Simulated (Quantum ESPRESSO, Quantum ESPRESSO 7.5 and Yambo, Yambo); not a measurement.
**Excitons of CdTe (F-43m) on ever denser meshes**

Wanted: excitons and ε₂ of CdTe (F-43m), with cost.

Program: Quantum ESPRESSO 7.5 and Yambo 5.3.0. Level of theory: PBE and many-body steps on it, plane waves. Results are calculated unless marked as measured.

### Step 1. The structure

It takes space group F-43m (No. 216, cubic). Conventional cell: a = 6.480 Å, b = 6.480 Å, c = 6.480 Å, α = 90.00°, β = 90.00°, γ = 90.00°. Nearest to Cd lie 4 Te at 2.81 Å. Nearest to Te lie 4 Cd at 2.81 Å. Farther neighbours and most contacts between anions are not listed.

The cell and positions come from the Crystallography Open Database and are kept as given unless a step says otherwise. Spin-orbit coupling is left out unless a step names it.

### Step 2. Empty states on the mesh, 4×4×4 mesh, 122 bands

This step: Quantum ESPRESSO 7.5; DFT, PBE, plane waves, norm-conserving pseudopotentials.

The sums over transitions need many empty states on a uniform mesh; this step solves for them.

File pw.in:

```
&control
  calculation = 'nscf'
  prefix = 'x'
  outdir = 'o'
  pseudo_dir = 'pseudo'
/
&system
  ibrav = 0
  nat = 2
  ntyp = 2
  ecutwfc = 94.0
  nbnd = 122
  force_symmorphic = .true.
/
&electrons
  conv_thr = 1e-9
  electron_maxstep = 80
  diago_full_acc = .true.
  diago_thr_init = 5e-6
/
ATOMIC_SPECIES
  Cd 112.41 Cd.upf
  Te 127.6 Te.upf
CELL_PARAMETERS angstrom
  0.0000000000 3.2400000000 3.2400000000
  3.2400000000 0.0000000000 3.2400000000
  3.2400000000 3.2400000000 0.0000000000
ATOMIC_POSITIONS crystal
  Cd 0.0000000000 0.0000000000 0.0000000000
  Te 0.2500000000 0.2500000000 0.2500000000
K_POINTS automatic
  4 4 4 0 0 0
```

Started as:

```bash
> OMP_NUM_THREADS=1 mpirun -n 8 pw.x -nk 4 -in pw.in > pw.out
```

The log of the run:

```text
Program PWSCF v.7.5 starts

     This program is part of the open-source Quantum ESPRESSO suite
     for quantum simulation of materials; please cite
         "P. Giannozzi et al., J. Phys.:Condens. Matter 21 395502 (2009);
         "P. Giannozzi et al., J. Phys.:Condens. Matter 29 465901 (2017);
         "P. Giannozzi et al., J. Chem. Phys. 152 154105 (2020);
     in publications or presentations arising from this work. More details at

     Atomic positions and unit cell read from directory:
     o/x.save/

     Message from routine setup:
[...]
-150.4559-100.4824-100.4824-100.4824 -93.9054 -54.9603 -54.9602 -54.9602
[...]
50.0998  50.9654  50.9654  51.3953  52.8916  52.8916  53.7707  54.0719
     [... 4 further rows ...]
    71.9145  72.0256  72.7539  72.7539  73.8694  74.2684  75.0743  75.3252
    75.3252  76.1338

          k = 0.3536 0.0000 0.0000 (  7059 PWs)   bands (ev):

     [... further k-points ...]

     highest occupied, lowest unoccupied level (ev):     8.2696    9.0401

     XML data file, pseudopotentials, collected wavefunctions

=------------------------------------------------------------------------------=
   JOB DONE.
=------------------------------------------------------------------------------=
```

Elapsed: 15 s, on 8 MPI ranks of Arm Neoverse V1, shared host; peak memory 0.69 GiB.

This step gave:

```
gap                                                           : 0.7705 eV
k of the valence top                                          : 0, 0, 0
k of the conduction bottom                                    : 0, 0, 0
least direct gap                                              : 0.7705 eV
k points computed                                             : 8
lowest point of the top converged band, above the valence top : 65.9721 eV
```

On this mesh the gap is 0.770 eV.

The density comes from a self-consistent run that is not shown.

### Step 3. Conversion and set-up

This step: Yambo 5.3.0; conversion and set-up on PBE, plane waves, norm-conserving pseudopotentials.

The states are converted to the many-body program's format and the q mesh is built.

Started as:

```bash
> (cd o/x.save; p2y > p2y.log; mv SAVE ../..); yambo > setup.log
```

The log of the run:

```text
 Yambo, version 5.3.0

 [02] CORE Variables Setup
 =========================

  [02.01] Unit cells
  ==================

  Cell kind             :  FCC
  Atoms in the cell     :  Cd  Te
  number of Cd atoms    :  1
  number of Te atoms    :  1

  List of atomic masses
  Mass of Cd    :  112.4100
  Mass of Te    :  127.6000

  List of atomic coordinates    : [cc]
  Cd1       :  0.000000  0.000000  0.000000  order 1
  Te1       :  3.061356  3.061356  3.061356  order 2

  Alat factors          :  6.122713  6.122713  6.122713 [a.u.]
  Direct lattice volume :  459.0517 [a.u.]
[...]
==========================================

 IBZ Q-points                                      :   8
 BZ  Q-points                                      :   64

 K/Q-points units:
 rlu = crystal or reduced units; cc = cartesian coordinates; iku = interal k-units

 Q [1]          [rlu]:  0.000000  0.000000  0.000000
 Q [2]          [rlu]: -0.71308E-17 -0.71308E-17  0.25000
 Q [3]          [rlu]:  0.14262E-16  0.14262E-16 -0.50000
[...]
Q [7]          [rlu]:  0.42627E-17 -0.50000     -0.50000
 Q [8]          [rlu]:  0.250000 -0.500000 -0.250000

  [03.01] X indexes
  =================

   [03.01.01] Sigma indexes
   ========================

 [06] Game Over & Game summary
```

### Step 4. Screening and self-energy, 4×4×4 mesh, 122 bands, screening to 129.3 eV

G0W0 replaces the xc potential by the self-energy, built once from these orbitals. Only a window of levels is corrected, while the sums run over the empty bands that the input names.

This step: G0W0 on PBE, plane waves, norm-conserving pseudopotentials.

File gw1.in:

```
HF_and_locXC
gw0
dyson
ppa
em1d
rim_cut
RandQpts= 1000000
RandGvec= 1 RL
EXXRLvcs= 94 Ry
VXCRLvcs= 376 Ry
Chimod= "HARTREE"
% BndsRnXp
 1 | 122 |
%
NGsBlkXp= 9.5 Ry
% LongDrXp
 1 | 1 | 1 |
%
% GbndRnge
 1 | 122 |
%
DysSolver= "n"
ExtendOut
PPAPntXp= 27.21138 eV
% QPkrange
 1 | 1 | 21 | 24 |
%
```

Started as:

```bash
> OMP_NUM_THREADS=1 mpirun -n 8 yambo -F gw1.in -J gw1 -C gw1 > gw1.log
```

The log of the run:

```text
 Yambo, version 5.3.0

 [02] CORE Variables Setup
 =========================

  [... cell, symmetries and grids as in the set-up ...]

  [02.05] Energies & Occupations
  ==============================

  [X] === General ===
  [X] Electronic Temperature                        :  0.000000  0.000000 [eV K]
  [X] Bosonic    Temperature                        :  0.000000  0.000000 [eV K]
  [X] Finite Temperature mode                       : no
  [X] El. density                                   :  0.64683E+24 [cm-3]
[...]
Sx RL components                                 :   7239

   QP @ state[ 1 ] K range                          :  1  1
   QP @ state[ 1 ] b range                          :  21  24
   GF energies kind                                 : Perdew, Burke & Ernzerhof(X)+Perdew, Burke & Ernzerhof(C)
   GF WF`s kind                                     : Perdew, Burke & Ernzerhof(X)+Perdew, Burke & Ernzerhof(C)
   Xs energies kind                                 : Perdew, Burke & Ernzerhof(X)+Perdew, Burke & Ernzerhof(C)
   Xs WF`s kind                                     : Perdew, Burke & Ernzerhof(X)+Perdew, Burke & Ernzerhof(C)

 [11] Game Over & Game summary
```

This step gave:

* G0W0 gap on the points computed: 1.533 eV
* starting gap on the mesh: 0.7705 eV
* k of the valence top: 0, 0, 0
* k of the conduction bottom: 0, 0, 0
* least direct G0W0 gap on the computed points: 1.533 eV

The gap on the mesh goes from 0.77 eV to 1.53 eV, a correction of +0.76 eV.

The gap opens by 0.763 eV; the next steps shift the empty bands rigidly by 0.763 eV. The exciton steps add spin-orbit coupling, which this shift does not hold.

### Step 5. Empty states on the mesh, 4×4×4 mesh, 74 bands

This step: Quantum ESPRESSO 7.5; DFT, PBE with spin-orbit coupling, plane waves, norm-conserving pseudopotentials.

Edit pw.in of step 2 so:

```diff
@@ -11,4 +11,6 @@
   ecutwfc = 94.0
-  nbnd = 122
+  nbnd = 74
   force_symmorphic = .true.
+  noncolin = .true.
+  lspinorb = .true.
 /
```

Started as:

```bash
> OMP_NUM_THREADS=1 mpirun -n 8 pw.x -nk 4 -in pw.in > pw.out
```

The log of the run:

```text
[banner, memory and clock lines left out]
Program PWSCF v.7.5 starts

     Atomic positions and unit cell read from directory:
     o/x.save/

     Message from routine setup:
     using ibrav=0 with symmetry is DISCOURAGED, use correct ibrav instead

     bravais-lattice index     =            0
     lattice parameter (alat)  =       8.6588  a.u.
     unit-cell volume          =     459.0517 (a.u.)^3
     number of atoms/cell      =            2
     number of atomic types    =            2
     number of electrons       =        44.00
[...]
-150.2832-150.2832-107.1009-107.1009 -97.3932 -97.3932 -97.3932 -97.3932
[...]
28.3228  28.3228

          k =-0.3536-0.3536 0.3536 (  7120 PWs)   bands (ev):

  -150.2832-150.2832-107.1009-107.1009 -97.3932 -97.3932 -97.3932 -97.3932
[...]
18.7468  18.7468  19.7416  19.7416  20.0169  20.0169  20.1062  20.1062
    24.3984  24.3984  25.7317  25.7317  25.7923  25.7923  26.9564  26.9564
    27.1970  27.1970

          k = 0.3536 0.0000 0.0000 (  7059 PWs)   bands (ev):

     [... further k-points ...]

     highest occupied, lowest unoccupied level (ev):     8.5543    9.0582

     XML data file, pseudopotentials, collected wavefunctions
```

The job ended after 11 s (8 MPI ranks; peak memory 0.81 GiB; 82 s of CPU time).

This step gave:

```
gap                                                           : 0.5040 eV
k of the valence top                                          : 0, 0, 0
k of the conduction bottom                                    : 0, 0, 0
least direct gap                                              : 0.5040 eV
k points computed                                             : 8
lowest point of the top converged band, above the valence top : 16.04 eV
```

On this mesh the gap is 0.504 eV.

The density comes from a self-consistent run that is not shown, made with spin-orbit coupling and fully relativistic files.

### Step 6. Conversion and set-up

This step: Yambo 5.3.0; conversion and set-up on PBE with spin-orbit coupling, plane waves, norm-conserving pseudopotentials.

Started as:

```bash
> (cd o/x.save; p2y > p2y.log; mv SAVE ../..); yambo > setup.log
```

The log of the run:

```text
 Yambo, version 5.3.0

 [02] CORE Variables Setup
 =========================

  [02.01] Unit cells
  ==================

  Cell kind             :  FCC
  Atoms in the cell     :  Cd  Te
  number of Cd atoms    :  1
  number of Te atoms    :  1

  List of atomic masses
  Mass of Cd    :  112.4100
  Mass of Te    :  127.6000

  List of atomic coordinates    : [cc]
  Cd1       :  0.000000  0.000000  0.000000  order 1
  Te1       :  3.061356  3.061356  3.061356  order 2

  Alat factors          :  6.122713  6.122713  6.122713 [a.u.]
  Direct lattice volume :  459.0517 [a.u.]
[...]
==========================================

 IBZ Q-points                                      :   8
 BZ  Q-points                                      :   64

 K/Q-points units:
 rlu = crystal or reduced units; cc = cartesian coordinates; iku = interal k-units

 Q [1]          [rlu]:  0.000000  0.000000  0.000000
 Q [2]          [rlu]: -0.71308E-17 -0.71308E-17  0.25000
 Q [3]          [rlu]:  0.14262E-16  0.14262E-16 -0.50000
[...]
Q [7]          [rlu]:  0.42627E-17 -0.50000     -0.50000
 Q [8]          [rlu]:  0.250000 -0.500000 -0.250000

  [03.01] X indexes
  =================

   [03.01.01] Sigma indexes
   ========================

 [06] Game Over & Game summary
```

[end of part 1 of 3]

[Paths, hosts, dates, memory and timing lines, banners, echoed tables and standing remarks are left out of the program output.]

[Logs are printed without paths, hosts, clocks, repeated set-up lines and the standing remarks that a program may print on its own settings, such as how far it seeks lower states.]

[Runs of the session that timed out or met a known fault of the program may be left out.]

[Hosts, paths, dates, database ids (printed as entryN), source tags and the programs' standing remarks are cut or masked in the printed files.]
